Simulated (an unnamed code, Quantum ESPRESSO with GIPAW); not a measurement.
**Solid-state NMR of LiCl by GIPAW**

Wanted: NMR shieldings for each site of LiCl.

Main program and level: Quantum ESPRESSO with GIPAW 8.0dev (patched build); DFT, PBE, plane-wave PAW (pslibrary 1.0.0 recipes), scalar-relativistic, GIPAW; a patched development version of the program.

The database entry behind the starting cell differs from later determinations by our own check (0.1 to 0.3 % short, probably kX units), so it need not match the best structure at ambient conditions.

## (1) Starting point

It takes space group Fm-3m (No. 225, cubic). Conventional cell: a = 5.130 Å, b = 5.130 Å, c = 5.130 Å, α = 90.00°, β = 90.00°, γ = 90.00°. Cl has 6 Li at 2.56 Å nearest. Nearest to Li lie 6 Cl at 2.56 Å. Farther neighbours and most contacts between anions are not listed.

The cell is an entry of the Crystallography Open Database; it need not be the form that is stable at ambient conditions.

## (2) Self-consistent run

First the ground state. The response equations take the occupied wavefunctions as exact, so conv_thr is set much tighter than for an energy. No empty states are asked for: the response is solved without them. The mesh has a spacing of 0.36 Å⁻¹ at most. The PAW files were made with ld1.x from the pslibrary 1.0.0 recipes, with GIPAW reconstruction switched on.

File scf.in:

```
&control
  calculation = 'scf'
  prefix = 'x'
  outdir = './tmp/'
  pseudo_dir = './'
/
&system
  ibrav = 0
  nat = 2
  ntyp = 2
  ecutwfc = 55
  ecutrho = 330
  nbnd = 5
/
&electrons
  conv_thr = 1.0d-10
  mixing_beta = 0.7
  electron_maxstep = 100
/
ATOMIC_SPECIES
  Cl 35.450 Cl.pbe-n-kjpaw_psl.1.0.0-gipaw.UPF
  Li 6.940 Li.pbe-sl-kjpaw_psl.1.0.0-gipaw.UPF
CELL_PARAMETERS angstrom
  0.00000000 2.56477000 2.56477000
  2.56477000 0.00000000 2.56477000
  2.56477000 2.56477000 0.00000000
ATOMIC_POSITIONS crystal
  Cl 0.50000000 0.50000000 0.50000000
  Li 0.00000000 0.00000000 0.00000000
K_POINTS automatic
  6 6 6 0 0 0
```

Started as:

```bash
$ mpirun -np 4 pw.x -nk 4 -in scf.in > scf.out
```

The program printed:

```text
using ibrav=0 with symmetry is DISCOURAGED, use correct ibrav instead

     bravais-lattice index     =            0
     lattice parameter (alat)  =       6.8543  a.u.
     unit-cell volume          =     227.7046 (a.u.)^3
     number of atoms/cell      =            2
     number of atomic types    =            2
     number of electrons       =        10.00
     number of Kohn-Sham states=            5
     kinetic-energy cutoff     =      55.0000  Ry
     charge density cutoff     =     330.0000  Ry
     scf convergence threshold =      1.0E-10
     mixing beta               =       0.7000
     number of iterations used =            8  plain     mixing
     Exchange-correlation= SLA-PW-PBX-PBC
                           (   1   4   3   4   0   0   0)
[...]
Cl                7.00    35.45000     Cl( 1.00)
     Li                3.00     6.94000     Li( 1.00)

     48 Sym. Ops., with inversion, found
[...]
number of k points=    16
[...]
Dense  grid:    23049 G-vectors     FFT dimensions: (  40,  40,  40)

     Smooth grid:    12507 G-vectors     FFT dimensions: (  36,  36,  36)

     Check: negative core charge=   -0.000002

     Initial potential from superposition of free atoms

     starting charge       9.9954, renormalised to      10.0000
     Starting wfcs are    9 randomized atomic wfcs

     Self-consistent Calculation

     iteration #  1     ecut=    55.00 Ry     beta= 0.70
     Davidson diagonalization with overlap
     ethr =  1.00E-02,  avg # of iterations =  1.0

     Threshold (ethr) on eigenvalues was too large:
     Diagonalizing with lowered threshold

     Davidson diagonalization with overlap
     ethr =  2.99E-04,  avg # of iterations =  3.3

     total energy              =     -94.63409078 Ry
     estimated scf accuracy    <       0.02350776 Ry

     iteration #  2     ecut=    55.00 Ry     beta= 0.70
     Davidson diagonalization with overlap
     ethr =  2.35E-04,  avg # of iterations =  2.4

     total energy              =     -94.64131437 Ry
     estimated scf accuracy    <       0.00369076 Ry

     iteration #  3     ecut=    55.00 Ry     beta= 0.70
[...]
total energy              =     -94.64221820 Ry
     estimated scf accuracy    <       0.00012132 Ry

[...]
total energy              =     -94.64233203 Ry
[...]
iteration # 10     ecut=    55.00 Ry     beta= 0.70
     Davidson diagonalization with overlap
     ethr =  5.88E-12,  avg # of iterations =  4.0

     total energy              =     -94.64233203 Ry
     estimated scf accuracy    <          1.5E-10 Ry

     iteration # 11     ecut=    55.00 Ry     beta= 0.70
     Davidson diagonalization with overlap
     ethr =  1.51E-12,  avg # of iterations =  2.1

     End of self-consistent calculation
     [one-electron energies left out]

!    total energy              =     -94.64233203 Ry
     total all-electron energy =      -938.310924 Ry
     estimated scf accuracy    <          4.5E-12 Ry

     The total energy is the sum of the following terms:
     one-electron contribution =     -10.68251698 Ry
     hartree contribution      =       8.09867670 Ry
     xc contribution           =     -14.54938143 Ry
     ewald contribution        =     -32.15486348 Ry
     one-center paw contrib.   =     -45.35424684 Ry

     convergence has been achieved in  11 iterations
[...]
JOB DONE.
```

Elapsed: 6.6 s, on 4 MPI ranks of AMD EPYC 7R43, shared host; peak memory 0.39 GiB; 25 s of CPU time.

It converged in 11 cycles to an estimated accuracy of 4e-12 Ry, on 16 irreducible k-points.

## (3) Magnetic response

A uniform field breaks periodicity, so gipaw.x applies it as a wave of small q and takes the limit. It solves for the first-order states, builds the induced current and gets the field at each nucleus by Biot–Savart; the PAW spheres add what the smooth waves miss near the nuclei. pawproj makes the reconstruction use the PAW data sets' own projectors.

File nmr.in:

```
&inputgipaw
  job = 'nmr'
  prefix = 'x'
  tmp_dir = './tmp/'
  restart_mode = 'from_scratch'
  verbosity = 'low'
  q_gipaw = 0.01
  spline_ps = .true.
  conv_threshold = 1.0d-14
  use_nmr_macroscopic_shape = .false.
  pawproj(1) = .true.
  pawproj(2) = .true.
/
```

Started as:

```bash
$ mpirun -np 4 gipaw.x -in nmr.in > nmr.out
```

The program printed:

```text
[banner, memory and clock lines left out]
[a note of our patched build left out]

     Parallelizing q-star over 1 images

     IMPORTANT: XC functional enforced from input :
     Exchange-correlation= PBE
                           (   1   4   3   4   0   0   0)
     Any further DFT definition will be discarded
     Please, verify this is what you really want

     Check: negative core charge=   -0.000002
[...]
alpha_pv=     87.0158 eV

     spline_ps is .false., expect some extrapolation errors

     q-space interpolation up to    66.00 Rydberg

     GIPAW job: nmr
     NMR macroscopic correction: no
[...]
Computing the magnetic susceptibility     isolve=0    ethr=  0.1000E-13
     Starting from scratch
     k-point #    1 of    16      pool #  1    cpu time:       1.3
[...]
End of magnetic susceptibility calculation

     f-sum rule (1st term):
            -9.4739         -0.0000         -0.0000
            -0.0000         -9.4739         -0.0000
            -0.0000         -0.0000         -9.4739

     f-sum rule (2nd term):
            -0.1293         -0.0000          0.0000
             0.0000         -0.1293          0.0000
            -0.0000          0.0000         -0.1293

     f-sum rule (should be    -9.5997):
            -9.6032         -0.0000         -0.0000
            -0.0000         -9.6032         -0.0000
            -0.0000         -0.0000         -9.6032

[... susceptibilities left out ...]
     Contributions to the NMR chemical shifts: -------------------------------

     Macroscopic shape contribution in ppm:                    0.00
             0.0000          0.0000          0.0000
             0.0000          0.0000          0.0000
             0.0000          0.0000          0.0000

     Core contribution in ppm:

     Atom  1  Cl  pos: (  0.707107  0.707107  0.707107)  core sigma:        1050.85
     Atom  2  Li  pos: (  0.000000  0.000000  0.000000)  core sigma:           0.00

     Bare contribution in ppm:

     Atom  1  Cl  pos: (  0.707107  0.707107  0.707107)  bare sigma:          79.58
[...]
Atom  2  Li  pos: (  0.000000  0.000000  0.000000)  bare sigma:          10.62
[...]
Diamagnetic contribution in ppm:

     Atom  1  Cl  pos: (  0.707107  0.707107  0.707107)  dia sigma:          -8.14
[...]
Atom  2  Li  pos: (  0.000000  0.000000  0.000000)  dia sigma:          71.50
[...]
Paramagnetic contribution in ppm:

     Atom  1  Cl  pos: (  0.707107  0.707107  0.707107)  para sigma:        -365.96
[...]
Atom  2  Li  pos: (  0.000000  0.000000  0.000000)  para sigma:          -1.41
[...]
Paramagnetic US occ-occ contribution in ppm:

     Atom  1  Cl  pos: (  0.707107  0.707107  0.707107)  para_oo sigma:          -0.45
[...]
Atom  2  Li  pos: (  0.000000  0.000000  0.000000)  para_oo sigma:          -0.00
[...]
Paramagnetic US L_R Q_R contribution in ppm:

     Atom  1  Cl  pos: (  0.707107  0.707107  0.707107)  para_lq sigma:         154.21
[...]
Atom  2  Li  pos: (  0.000000  0.000000  0.000000)  para_lq sigma:          -0.08
[...]
Total NMR chemical shifts in ppm: ---------------------------------------
     (adopting the Simpson convention for anisotropy and asymmetry)-----------

     Atom  1  Cl  pos: (  0.707107  0.707107  0.707107)  Total sigma:         910.10
           910.0994          0.0000         -0.0000
             0.0000        910.0994          0.0000
             0.0000          0.0000        910.0994

     Cl      1    anisotropy:     -0.00    eta:    0.0000
[...]
Atom  2  Li  pos: (  0.000000  0.000000  0.000000)  Total sigma:          80.62
            80.6225          0.0000         -0.0000
             0.0000         80.6225          0.0000
            -0.0000         -0.0000         80.6225

     Li      2    anisotropy:      0.00    eta:    0.0000
[...]
```

The job ended after 28 s (4 MPI ranks; peak memory 0.26 GiB).

The f-sum rule is met to 0.0035 of 9.6 (0.04 %). Converged shieldings require that this miss be small, but a small miss does not prove them.

From the symmetric part of each tensor, with principal values σ11 ≤ σ22 ≤ σ33: σ_iso is their mean, the span is σ33 − σ11 and the skew 3(σ_iso − σ22)/span. (gipaw.x prints an anisotropy in another convention.)

```csv
site,atom no.,atoms in cell,σ_iso (ppm),span (ppm),skew
Cl,1,1,910.1,0.0,-
Li,2,1,80.62,0.00,-
```

The macroscopic shape term is switched off. For a spherical sample the valence susceptibility of this run would add about 11 ppm to every site, a rough estimate, since the susceptibility converges slowly and lacks part of the PAW terms. Differences within the crystal don't depend on it, but shieldings of different compounds can't be compared to better than a few ppm without it.

Cl and Li sit on cubic site symmetry, where the tensor must be isotropic.

## (4) NMR parameters by site

A shielding is counted from the bare nucleus and a shift from a reference compound, with the opposite sign. Here the reference is a mean over several measured solids, with the slope held at one.

To turn shieldings into shifts, lines fitted to measured solids are used. 7Li: δ = (87.58 − σ), zero at aqueous Li+, fitted to 4 measured values, from Li2O, Li2S, LiBr and LiF, with a scatter of 0.53 ppm r.m.s. (this compound left out), with σ taken with the shape term of a sphere (10.5 ppm here). Kinds of site that fitted badly were split off after the misses were seen, so the scatter is that of the points kept.

Covalently bonded atoms count as neighbours within 1.18 times the sum of their radii. Otherwise a cation's neighbours lie within 1.2 times its shortest bond (1.3 for large cations, each anion's radius taken off where they differ), and an anion's are the cations that count it.

```csv
site,atom no.,atoms in cell,surroundings,bonds (Å),δ_iso (ppm)
Cl,1,1,bound to Li6,2.565,-
Li,2,1,LiCl6,2.565,-3.55
```

## (5) What the settings change

Each row names what was changed: another mesh tests the sampling of the zone; another cutoff tests the basis; another functional shows how far the paramagnetic term hangs on the exchange-correlation form.

Changes of σ_iso (ppm) against the run above (PBE, cutoffs 55 and 330 Ry, mesh 6×6×6, 2.3 min). Times are CPU times of pw.x and gipaw.x together, on 4 MPI ranks of AMD EPYC 7R43, shared host; on a shared host they are rough. A run is marked as doubtful where the f-sum miss passes 0.015 electrons, or that much for each three atoms in larger cells (with Tl, Pb, Hg, Bi or Sn a third of that, or a mesh spacing over 0.26 Å⁻¹), or where the susceptibility is unphysically large.

```csv
run,CPU time,f-sum miss,Cl,Li
mesh 7×7×7,2.8 min,7.0e-4,+1.4,+0.01
cutoffs 40 and 330 Ry (coarse on purpose),1.8 min,0.0038,+1.2,+0.09
mesh 4×4×4 (marked),84 s,0.071,-26.0,-0.26
Wu-Cohen,2.2 min,0.0040,-14.8,-0.13
cutoffs 70 and 420 Ry,2.7 min,0.0035,-0.3,-0.02
```

The largest move is -26.0 ppm, on Cl, from mesh 4×4×4.

## (6) What came out

| Quantity | Value |
| --- | --- |
| 7Li shift | -3.55 ppm |
| 35Cl shielding without shape term | 910.1 ppm |

7Li has one site (LiCl6), with isotropic shift -3.55 ppm. Going to mesh 7×7×7 changes no isotropic shielding by more than 1.4 ppm, a first measure of the error left in that respect. Going to cutoffs 70 and 420 Ry changes no isotropic shielding by more than 0.34 ppm, so the main run is converged in that respect. The largest change with the functional is 14.8 ppm in absolute shielding; part of that drops out once each functional has its own reference line. This build of gipaw.x prints that it is not audited and that its numbers are no references by themselves. It also reports spline_ps as false although the input sets it; why was not traced. pw.x warned of eigenvalues not converged in some cycles of 1 ground-state run, which then met the threshold. 1 further run of this session failed or came with warnings and is not shown (1 ended with a warning from the program).

[Banner, clock, file and message-heading lines were taken out of the pw.x and gipaw.x logs.]

[Logs are printed without paths, hosts, clocks, repeated set-up lines and the standing remarks that a program may print on its own settings, such as how far it seeks lower states.]

[Hosts, paths, dates, database ids (printed as entryN), source tags and the programs' standing remarks are cut or masked in the printed files.]

[Where no reference line passes its bar on scatter, no shift is given, so a measured shift of this compound may stand uncompared.]
